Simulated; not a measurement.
**From J_ij to an ordering temperature, by hand: CrClO**

The couplings of CrClO come from one DFT run. What ordering temperature do they give in mean field, and can the program's values be reproduced by hand?

Method: PBE with U = 3.5 eV on Cr d; plane-wave spin-polarised DFT, collinear, default PAW files, exchange couplings from one run's states.

## 1. The starting structure

It takes space group Pmmn (No. 59, orthorhombic). Conventional cell: a = 3.190 Å, b = 3.867 Å, c = 7.952 Å, α = 90.00°, β = 90.00°, γ = 90.00°. Cr has 4 O at 1.98 to 2.03 Å and 2 Cl at 2.32 Å nearest. Nearest to Cl lie 2 Cr at 2.32 Å. O has 4 Cr at 1.98 to 2.03 Å nearest. Farther neighbours and most contacts between anions are not listed.

## 2. The couplings

The input, input.yaml:

```yaml
crystal:
  lattice:
    - [3.19007562, 0.0, 0.0]
    - [0.0, 3.86656054, 0.0]
    - [0.0, 0.0, 7.95246044]
  atoms:
    - { symbol: Cr, position: [0.0, 0.0, 0.10604032], spin: 2.5 }
    - { symbol: Cr, position: [0.5, 0.5, 0.89395968], spin: 2.5 }
    - { symbol: Cl, position: [0.0, 0.5, 0.68142194] }
    - { symbol: Cl, position: [0.5, 0.0, 0.31857806] }
    - { symbol: O, position: [0.5, 0.0, 0.9478179] }
    - { symbol: O, position: [0.0, 0.5, 0.0521821] }
magnetization:
  spin_polarized: true
kpoints:
  mp_grid: { grid: [10, 8, 4] }
  band_path:
    path:
      - [0.0, 0.0, 0.0]
      - [0.5, 0.0, 0.0]
      - [0.5, 0.5, 0.0]
      - [0.0, 0.5, 0.0]
      - [0.0, 0.0, 0.0]
      - [0.0, 0.0, 0.5]
      - [0.5, 0.0, 0.5]
    npoints: 11
hamiltonian:
  xc: pbe
  hubbard:
    sites: [{ species: Cr, l: d, u_eff: 3.5, starting_ns: occupation_matrices }]
scf:
  occupations: { method: fermi_dirac, width: 0.1 }
  lower_state_search: "off"
output:
  write_bands: true
  eigenstates:
    nscf_kmesh: { grid: [10, 10, 4] }
    top_band: c40
    exchange_couplings: { magnetic: [{ species: Cr }] }
checkpoint:
  read: ground.run
```

Launch:

```console
$ dft run input.yaml --threads 4 --pin off --max-ram 8192MiB --backend cpu --events-out ev --progress --plain --runs-dir out
```

Numbers of over 12 decimals in the logs are rounded to 6 here.

The log of the run:

```text
[...]
k-point 0 ↑: bands = [... 23 lower, 3.8124, 3.8241, 4.0040, 4.7863, 4.8725, 5.5599, 5.8303, 7.9223, ... 5 higher]
  k-point 1 ↑: bands = [... 23 lower, 3.8009, 3.8378, 4.0404, 4.7514, 4.8347, 5.4619, 5.9176, 7.8804, ... 5 higher]
  k-point 2 ↑: bands = [... 23 lower, 3.7711, 3.8350, 4.0802, 4.7129, 4.8001, 5.3910, 5.9774, 7.8463, ... 5 higher]
  k-point 89 ↓: bands = [... 23 lower, 4.0934, 9.7105, 9.7105, 10.0868, 10.0868, 10.4539, 10.4539, 10.4608, ... 5 higher]
Occupation matrices written to <dir>
[key lines of the parts left out:]
SCF converged after 12 iterations
Magnetization: 6.0000 μB (30.0000 up, 24.0000 down)
Free energy (F): -10049.939894 eV
Fermi energy:    6.772932 eV
```

Elapsed: 8.7 min, on 4 threads of Arm Neoverse V2, shared host; peak memory 1.9 GiB; 35 min of CPU time.

This run about the ferromagnetic state, at constrained moments, gave the couplings below. The convention is E = −Σ J_ij e_i·e_j over ordered pairs of unit vectors, so every pair counts twice and J > 0 favours parallel moments. The Cr atoms that carry the moments see the same couplings, so one of them stands for all; s is +1 for neighbours whose moment is parallel in this state and −1 for opposed ones.

| distance (Å) | neighbours z | s | J (meV) |
| --- | --- | --- | --- |
| 3.02 | 4 | +1 | 2.63 |
| 3.19 | 2 | +1 | 1.54 |
| 3.87 | 2 | +1 | 5.82 |

Shells beyond 3.87 Å are left out: from this cut on the running sum stays, over the next shells, within 2.5 % of the sum out to 11.6 Å, so closeness to the program's value is partly built in; the exercise shows the formula.

## 3. Mean-field temperature

In mean field each spin sees h = 2 J₀ m along its own direction, with J₀ = Σ z s J (the 2 comes from counting each pair twice). For classical unit spins m = coth x − 1/x with x = h/k_BT, which is x/3 for small x, so order sets in at k_BT = 2 J₀/3.

| distance (Å) | z × s × J | term (meV) | running J₀ (meV) | 2 J₀/3k_B (K) |
| --- | --- | --- | --- | --- |
| 3.02 | 4 × (+1) × (2.63) | 10.5 | 10.5 | 81.4 |
| 3.19 | 2 × (+1) × (1.54) | 3.08 | 13.6 | 105 |
| 3.87 | 2 × (+1) × (5.82) | 11.6 | 25.2 | 195 |

With k_B = 0.08617 meV/K: T = 2 × 25.24 / (3 × 0.08617) = 195 K. The program, summing all shells, gives 193 K.

## 4. Energies of other orders

The energy of a collinear order is −Σ z s J a spin, with the signs s of that order. Summed by program over every pair out to 11.6 Å, against the free energies of self-consistent runs at a smearing of 0.1 eV (meV a magnetic atom, above «ferro ++»; q in fractions of the reciprocal vectors of the smallest cell):

| typed order | from the couplings | self-consistent | largest moment (μB) |
| --- | --- | --- | --- |
| antiferro q=(1/2,0,0) +−+− | 17.1 | 12.6 | 2.46 |
| antiferro +− | 21.5 | 16.0 | 2.46 |
| antiferro q=(0,1/2,0) +−+− | 34.2 | 30.5 | 2.45 |
| antiferro q=(1/2,1/2,0) +−+− | 40.2 | 34.4 | 2.44 |

## 5. What came out

```json
{
 "J₀ from the table": "25.2 meV",
 "mean-field temperature by hand": "195 K",
 "mean-field temperature of the program": "193 K"
}
```

The table gives J₀ = 25.2 meV and a mean-field temperature of 195 K, 0.95 % from the program's value. Summed by distance, the neighbours at 3.87 Å support the order most, with 11.6 meV. The couplings miss the energies of the other orders by up to 36 %; leaving out the last 1 Å of pairs moves the sums by up to 0.0102 meV. Couplings as large as those listed do not join the spins in all three directions, so the real order hangs on weaker ones, and an isotropic model of layers or chains alone would not order above 0 K. Fluctuations lower the estimate: 79.1 K by Tyablikov, against 193 K in mean field.

Caveats: This exercise is set only for crystals whose listed pairs give the program's mean-field value within 4 %, so that agreement is no test of the method. Temperatures are for classical spins of fixed length. The cell is a computed entry of a database, at its computed volume; whether it is the phase that this substance takes at low temperature was not checked, so the results belong to this structure alone. Left out of this account: 1 Monte Carlo run that failed a check (kept pairs that miss the full mean field or do not join the spins in all directions, a cold end out of equilibrium, or a doubtful anisotropy). The program's own search for lower states was off in the run that this rests on.

[Logs and program files are shortened in this print: banners, set-up blocks, solver, clock and traceback lines can be left out without a mark of their own.]

[Logs are printed without paths, hosts, clocks, repeated set-up lines and the standing remarks that a program may print on its own settings, such as how far it seeks lower states.]

[Hosts, paths, dates, database ids (printed as entryN), source tags and the programs' standing remarks are cut or masked in the printed files.]

[Where a cell is said to come from a database of computed structures, the database is the Materials Project.]
